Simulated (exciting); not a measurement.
# Electron–core-hole interaction in the N K spectrum of ZrBrN

Aim: the N K absorption edge of ZrBrN with the electron–hole interaction treated explicitly, and what each term of the kernel does.

Program: exciting sodium. Level of theory: X-ray absorption, core-level Bethe-Salpeter equation, exchange and statically screened direct term, Tamm-Dancoff, all-electron LAPW+lo LDA. Results are calculated unless marked as measured.

Report form: the programs' logs are mostly left out.

## 1. Starting point

The structure is trigonal, space group R-3m (No. 166). Conventional cell: a = 3.654 Å, b = 3.654 Å, c = 30.452 Å, α = 90.00°, β = 90.00°, γ = 120.00°. Nearest to Zr lie 4 N at 2.15 to 2.16 Å and 3 Br at 2.89 Å. Nearest to Br lie 3 Zr at 2.89 Å. N has 4 Zr at 2.15 to 2.16 Å nearest. Farther neighbours and most contacts between anions are not listed.

Coordinates:

```xyz
6
Lattice="1.8271 1.0549 10.1508 -1.8271 1.0549 10.1508 0.0000 -2.1097 10.1508" Properties=species:S:1:pos:R:3 pbc="T T T"
Zr    0.0000    0.0000    3.7770
Zr    0.0000    0.0000   26.6754
Br    0.0000    0.0000   11.9486
Br    0.0000    0.0000   18.5038
N     0.0000    0.0000    5.9399
N     0.0000    0.0000   24.5126
```

Differences between curves are given as r.m.s. difference over r.m.s. height.

## 2. The self-consistent potential

The species files are the program's own, with muffin-tin radii set in the input.

input.xml reads:

```
<input>
  <title>ZrBrN</title>
  <structure speciespath="." autormt="false" epslat="1.0e-5">
    <crystal>
      <basevect>3.4526449059 1.9933854659 19.1822421087</basevect>
      <basevect>-3.4526449059 1.9933854659 19.1822421087</basevect>
      <basevect>0.0000000000 -3.9867709316 19.1822421087</basevect>
    </crystal>
    <species speciesfile="Zr.xml" rmt="2.240">
      <atom coord="0.1240294300 0.1240294300 0.1240294300"/>
      <atom coord="0.8759705700 0.8759705700 0.8759705700"/>
    </species>
    <species speciesfile="Br.xml" rmt="2.300">
      <atom coord="0.3923701400 0.3923701400 0.3923701400"/>
      <atom coord="0.6076298600 0.6076298600 0.6076298600"/>
    </species>
    <species speciesfile="N.xml" rmt="1.708">
      <atom coord="0.1950535500 0.1950535500 0.1950535500"/>
      <atom coord="0.8049464500 0.8049464500 0.8049464500"/>
    </species>
  </structure>
  <groundstate do="fromscratch" xctype="LDA_PW" ngridk="3 3 3" rgkmax="7" gmaxvr="14" nempty="8" swidth="0.001" maxscl="100" epsengy="1e-5"/>
</input>
```

Launch:

```
OMP_NUM_THREADS=1 mpirun -n 4 exciting
```

The job ended after 2.3 min (4 MPI ranks of Intel Xeon at 2.70GHz, shared host).

The mesh shows a gap of 1.48 eV. Core levels (Dirac, from the valence top):

```
atom  level  energy (eV)
   N  1s1/2       -371.6
```

## 3. A richer basis for the empty states

Each species file gets more local orbitals, built from u and its energy derivative at 0.15 Ha and u at 0.9 Ha.

input.xml is that of step 2.

SPECIES.xml, added lines reads:

```
<lo l="L">  <!-- L = 0, 1, 2 -->
  <wf matchingOrder="0" trialEnergy="0.1500" searchE="false"/>
  <wf matchingOrder="1" trialEnergy="0.1500" searchE="false"/>
  <wf matchingOrder="0" trialEnergy="0.9000" searchE="false"/>
</lo>
```

Launch:

```
OMP_NUM_THREADS=1 mpirun -n 4 exciting
```

Run time: 2 min. Hardware: 4 MPI ranks.

Against the first ground state the total energy moves by -9 meV an atom and the gap by 0.00 eV.

## 4. Screening, kernels and BSE for N atom 5

The absorber has 4 Zr at 2.15 Å (distorted tetrahedral, site symmetry 3m).

Changes to input.xml since step 3:

```diff
@@ -21,3 +21,20 @@
   </structure>
-  <groundstate do="fromscratch" xctype="LDA_PW" ngridk="3 3 3" rgkmax="7" gmaxvr="14" nempty="8" swidth="0.001" maxscl="100" epsengy="1e-5"/>
+  <groundstate do="skip" xctype="LDA_PW" ngridk="3 3 3" rgkmax="7" gmaxvr="14" nempty="8" swidth="0.001" maxscl="100" epsengy="1e-5"/>
+  <xs xstype="BSE" ngridk="3 3 3" ngridq="3 3 3" vkloff="0.097 0.273 0.493" rgkmax="7" nempty="54" gqmax="3" lmaxapwwf="5" lmaxemat="2" broad="0.01654" tevout="true">
+    <energywindow intv="13.265 14.882" points="439"/>
+    <screening screentype="full" nempty="82"/>
+    <BSE xas="true" xasspecies="3" xasatom="1" xasedge="K" bsetype="singlet" nstlxas="1 50"/>
+    <qpointset>
+      <qpoint>0 0 0</qpoint>
+    </qpointset>
+    <plan>
+      <doonly task="xsgeneigvec"/>
+      <doonly task="writepmatxs"/>
+      <doonly task="scrgeneigvec"/>
+      <doonly task="scrwritepmat"/>
+      <doonly task="screen"/>
+      <doonly task="scrcoulint"/>
+      <doonly task="exccoulint"/>
+    </plan>
+  </xs>
 </input>
```

input.xml for the last start (plan only) reads:

```
  <plan>
    <doonly task="bse"/>
  </plan>
```

Launch:

```
OMP_NUM_THREADS=1 mpirun -n 4 exciting
OMP_NUM_THREADS=4 exciting
```

Elapsed: 65 min, on 4 MPI ranks.

Wall time by task: xsgeneigvec 26 s, writepmatxs 13 s, scrgeneigvec 23 s, scrwritepmat 11 s, screen 19 min, scrcoulint 32 min, exccoulint 12 min, bse 25 s.

The N K spectrum of N atom 5 (energy from the Kohn–Sham onset, core level to the lowest empty state found on the meshes used, 372.96 eV; the ground-state mesh sets it, and the shifted mesh has its lowest transition 0.30 eV above it; Im ε scaled to the maximum of the singlet run; cut below the end of the band set):

```
E (eV)  isotropic  ε ⊥ c  ε ∥ c
  -4.5       0.02   0.02   0.02
  -4.0       0.03   0.03   0.03
  -3.5       0.03   0.04   0.03
  -3.0       0.05   0.05   0.04
  -2.5       0.06   0.07   0.06
  -2.0       0.10   0.11   0.08
  -1.5       0.18   0.21   0.12
  -1.0       0.38   0.45   0.23
  -0.5       0.54   0.54   0.52
   0.0       0.81   0.68   1.08
   0.5       0.75   0.66   0.92
   1.0       0.65   0.68   0.60
   1.5       0.68   0.69   0.65
   2.0       0.86   0.90   0.76
   2.5       0.98   1.01   0.92
   3.0       0.73   0.72   0.74
   3.5       0.57   0.61   0.50
   4.0       0.44   0.50   0.30
   4.5       0.36   0.41   0.25
   5.0       0.33   0.32   0.33
   5.5       0.34   0.33   0.36
   6.0       0.32   0.31   0.34
   6.5       0.31   0.28   0.35
   7.0       0.30   0.27   0.36
   7.5       0.30   0.29   0.34
   8.0       0.28   0.27   0.31
   8.5       0.27   0.26   0.28
   9.0       0.29   0.29   0.29
   9.5       0.29   0.30   0.28
  10.0       0.28   0.31   0.23
  10.5       0.27   0.30   0.21
  11.0       0.27   0.29   0.24
  11.5       0.32   0.30   0.36
  12.0       0.41   0.36   0.51
  12.5       0.37   0.36   0.39
  13.0       0.35   0.35   0.34
  13.5       0.31   0.30   0.34
  14.0       0.25   0.24   0.28
  14.5       0.24   0.24   0.23
  15.0       0.21   0.22   0.18
  15.5       0.18   0.19   0.16
  16.0       0.16   0.17   0.14
  16.5       0.16   0.16   0.15
  17.0       0.17   0.18   0.16
  17.5       0.18   0.19   0.16
  18.0       0.20   0.21   0.17
  18.5       0.19   0.19   0.19
  19.0       0.19   0.19   0.19
  19.5       0.19   0.20   0.16
  20.0       0.18   0.20   0.15
  20.5       0.16   0.16   0.16
  21.0       0.15   0.14   0.18
  21.5       0.14   0.13   0.16
```

Maxima (height): 0.0 eV (0.81), 2.4 eV (1.00), 5.6 eV (0.34), 9.4 eV (0.30), 12.1 eV (0.41) and 18.1 eV (0.20).

The Hamiltonian has 2700 rows. The lowest groups of eigenvalues and the brightest ones, on the scale above (the program counts from the shifted mesh's onset, 0.30 eV higher). Core spinors bring spin-forbidden partners, so dark means forbidden by spin or by symmetry, and the shifted mesh splits states that symmetry would keep together:

```
energy (eV)  states within 10 meV  relative strength
     -0.992                     1               dark
     -0.979                     1               0.71
     -0.932                     1               dark
     -0.920                     1               0.67
     -0.261                     1               dark
     -0.247                     1               0.70
     -0.158                     1               0.71
     -0.008                     1               1.00
      0.320                     1               0.82
      2.445                     3               0.97
```

## 5. Independent particles

Changes to input.xml since step 4:

```diff
@@ -25,3 +25,3 @@
     <screening screentype="full" nempty="82"/>
-    <BSE xas="true" xasspecies="3" xasatom="1" xasedge="K" bsetype="singlet" nstlxas="1 50"/>
+    <BSE xas="true" xasspecies="3" xasatom="1" xasedge="K" bsetype="IP" nstlxas="1 50"/>
     <qpointset>
@@ -30,9 +30,3 @@
     <plan>
-      <doonly task="xsgeneigvec"/>
-      <doonly task="writepmatxs"/>
-      <doonly task="scrgeneigvec"/>
-      <doonly task="scrwritepmat"/>
-      <doonly task="screen"/>
-      <doonly task="scrcoulint"/>
-      <doonly task="exccoulint"/>
+      <doonly task="bse"/>
     </plan>
```

Launch:

```
OMP_NUM_THREADS=4 exciting
```

The job ended after 3 s (4 threads).

Maxima (height): 2.0 eV (0.40), 4.5 eV (0.79), 10.7 eV (0.34), 14.7 eV (0.46) and 20.8 eV (0.28); 1 lower ones aren't listed. The spectrum differs from the singlet run by 63 % r.m.s. Moving the earlier curve by +2.3 eV leaves 28 %. The highest maximum lies at 4.5 eV (0.79), against 2.4 eV (1.00).

## 6. Exchange alone

Changes to input.xml since step 5:

```diff
@@ -25,3 +25,3 @@
     <screening screentype="full" nempty="82"/>
-    <BSE xas="true" xasspecies="3" xasatom="1" xasedge="K" bsetype="IP" nstlxas="1 50"/>
+    <BSE xas="true" xasspecies="3" xasatom="1" xasedge="K" bsetype="RPA" nstlxas="1 50"/>
     <qpointset>
```

Launch:

```
OMP_NUM_THREADS=4 exciting
```

The job ended after 24 s (4 threads).

Maxima (height): 2.1 eV (0.37), 4.5 eV (0.76), 10.8 eV (0.34), 14.7 eV (0.47) and 20.9 eV (0.30); 1 lower ones aren't listed. Against the independent-particle run the r.m.s. difference is 4 %.

## 7. A changed run

In this try the input is made faulty on purpose, to show what that does.

Changes to input.xml since step 6:

```diff
@@ -24,4 +24,4 @@
     <energywindow intv="13.265 14.882" points="439"/>
-    <screening screentype="full" nempty="82"/>
-    <BSE xas="true" xasspecies="3" xasatom="1" xasedge="K" bsetype="RPA" nstlxas="1 50"/>
+    <screening screentype="full" nempty="8"/>
+    <BSE xas="true" xasspecies="3" xasatom="1" xasedge="K" bsetype="singlet" nstlxas="1 50"/>
     <qpointset>
@@ -30,3 +30,6 @@
     <plan>
-      <doonly task="bse"/>
+      <doonly task="scrgeneigvec"/>
+      <doonly task="scrwritepmat"/>
+      <doonly task="screen"/>
+      <doonly task="scrcoulint"/>
     </plan>
```

Launch:

```
OMP_NUM_THREADS=1 mpirun -n 4 exciting
```

The job ended after 18 min (4 MPI ranks).

The run was cut off at its time limit.

What this input changed: empty states in the screening from 82 to 8.

## 8. Ground state with other settings

input.xml reads:

```
<input>
  <title>ZrBrN</title>
  <structure speciespath="." autormt="false" epslat="1.0e-5">
    <crystal>
      <basevect>3.4526449059 1.9933854659 19.1822421087</basevect>
      <basevect>-3.4526449059 1.9933854659 19.1822421087</basevect>
      <basevect>0.0000000000 -3.9867709316 19.1822421087</basevect>
    </crystal>
    <species speciesfile="Zr.xml" rmt="2.240">
      <atom coord="0.1240294300 0.1240294300 0.1240294300"/>
      <atom coord="0.8759705700 0.8759705700 0.8759705700"/>
    </species>
    <species speciesfile="Br.xml" rmt="2.300">
      <atom coord="0.3923701400 0.3923701400 0.3923701400"/>
      <atom coord="0.6076298600 0.6076298600 0.6076298600"/>
    </species>
    <species speciesfile="N.xml" rmt="1.708">
      <atom coord="0.1950535500 0.1950535500 0.1950535500"/>
      <atom coord="0.8049464500 0.8049464500 0.8049464500"/>
    </species>
  </structure>
  <groundstate do="fromscratch" xctype="LDA_PW" ngridk="3 3 3" rgkmax="4.5" gmaxvr="14" nempty="8" swidth="0.001" maxscl="100" epsengy="1e-5"/>
</input>
```

SPECIES.xml, added lines is that of step 3.

Launch:

```
OMP_NUM_THREADS=1 mpirun -n 4 exciting
```

Elapsed: 1.8 min, on 4 MPI ranks.

Against the second ground state the total energy moves by 767 meV an atom and the gap by 0.15 eV.

## 9. A changed run

Changes to input.xml since step 8:

```diff
@@ -21,3 +21,20 @@
   </structure>
-  <groundstate do="fromscratch" xctype="LDA_PW" ngridk="3 3 3" rgkmax="4.5" gmaxvr="14" nempty="8" swidth="0.001" maxscl="100" epsengy="1e-5"/>
+  <groundstate do="skip" xctype="LDA_PW" ngridk="3 3 3" rgkmax="4.5" gmaxvr="14" nempty="8" swidth="0.001" maxscl="100" epsengy="1e-5"/>
+  <xs xstype="BSE" ngridk="3 3 3" ngridq="3 3 3" vkloff="0.097 0.273 0.493" rgkmax="4.5" nempty="54" gqmax="3" lmaxapwwf="5" lmaxemat="2" broad="0.01654" tevout="true">
+    <energywindow intv="13.289 14.906" points="439"/>
+    <screening screentype="full" nempty="82"/>
+    <BSE xas="true" xasspecies="3" xasatom="1" xasedge="K" bsetype="singlet" nstlxas="1 50"/>
+    <qpointset>
+      <qpoint>0 0 0</qpoint>
+    </qpointset>
+    <plan>
+      <doonly task="xsgeneigvec"/>
+      <doonly task="writepmatxs"/>
+      <doonly task="scrgeneigvec"/>
+      <doonly task="scrwritepmat"/>
+      <doonly task="screen"/>
+      <doonly task="scrcoulint"/>
+      <doonly task="exccoulint"/>
+    </plan>
+  </xs>
 </input>
```

Launch:

```
OMP_NUM_THREADS=1 mpirun -n 4 exciting
```

Elapsed: 9.9 min, on 4 MPI ranks.

The run was cut off at its time limit.

What this input changed: basis cutoff rgkmax from 7 to 4.5.

## 10. The levels of theory side by side

```
  level  curve passes 0.15 (eV)  highest maximum (eV)  its height
     IP                     0.5                   4.5        0.79
    RPA                     0.7                   4.5        0.76
singlet                    -1.6                   2.4        1.00
```

```
E (eV)    IP   RPA  singlet
  -4.0  0.01  0.01     0.03
  -3.0  0.01  0.01     0.05
  -2.0  0.02  0.02     0.10
  -1.0  0.04  0.03     0.38
   0.0  0.09  0.09     0.81
   1.0  0.24  0.22     0.65
   2.0  0.40  0.37     0.86
   3.0  0.37  0.34     0.73
   4.0  0.66  0.61     0.44
   5.0  0.70  0.70     0.33
   6.0  0.50  0.52     0.32
   7.0  0.37  0.37     0.30
   8.0  0.34  0.34     0.28
   9.0  0.32  0.32     0.29
  10.0  0.32  0.32     0.28
  11.0  0.33  0.33     0.27
  12.0  0.28  0.28     0.41
  13.0  0.38  0.38     0.35
  14.0  0.45  0.45     0.25
  15.0  0.43  0.45     0.21
  16.0  0.35  0.37     0.16
  17.0  0.23  0.24     0.17
  18.0  0.24  0.24     0.20
  19.0  0.26  0.26     0.19
  20.0  0.25  0.26     0.18
  21.0  0.28  0.29     0.15
```

## 11. Summary of results

| Property | Result |
| --- | --- |
| absorber and edge | N K, atom 5 |
| surroundings | 4 Zr at 2.15 Å (distorted tetrahedral, site symmetry 3m) |
| first bright state | -0.98 eV from the Kohn–Sham onset, on this mesh |
| highest maximum | 2.4 eV |
| cost of the BSE run | 65 min on 4 MPI ranks of Intel Xeon at 2.70GHz, shared host; the last task ran on as many threads |

Is a core exciton bound? Yes on this mesh: the first bright state (over 5 % of the brightest) lies at -0.98 eV from the Kohn–Sham onset and at -1.28 eV from the lowest bare transition of its own mesh. Exchange alone changes the independent-particle spectrum by 4 % r.m.s. A mesh of 27 points doesn't converge binding energies, and fine structure above the first lines is partly noise of the mesh. Exchange and the short-range direct term aren't converged in the kernel cutoff. The zero comes from the unshifted 3×3×3 ground-state mesh; it is exact only where the band minimum lies on that mesh. The Kohn–Sham onset, 373 eV, is no photon energy: the scale needs a rigid shift. Bands and screening come from semilocal DFT, whose small gap overscreens. Vibrations and energy-dependent lifetimes are left out. The structure is a Materials Project entry, computed there, and may be a hypothetical form.

[Logs are printed without paths, hosts, clocks, repeated set-up lines and the standing remarks that a program may print on its own settings, such as how far it seeks lower states.]

[Hosts, paths, dates, database ids (printed as entryN), source tags and the programs' standing remarks are cut or masked in the printed files.]
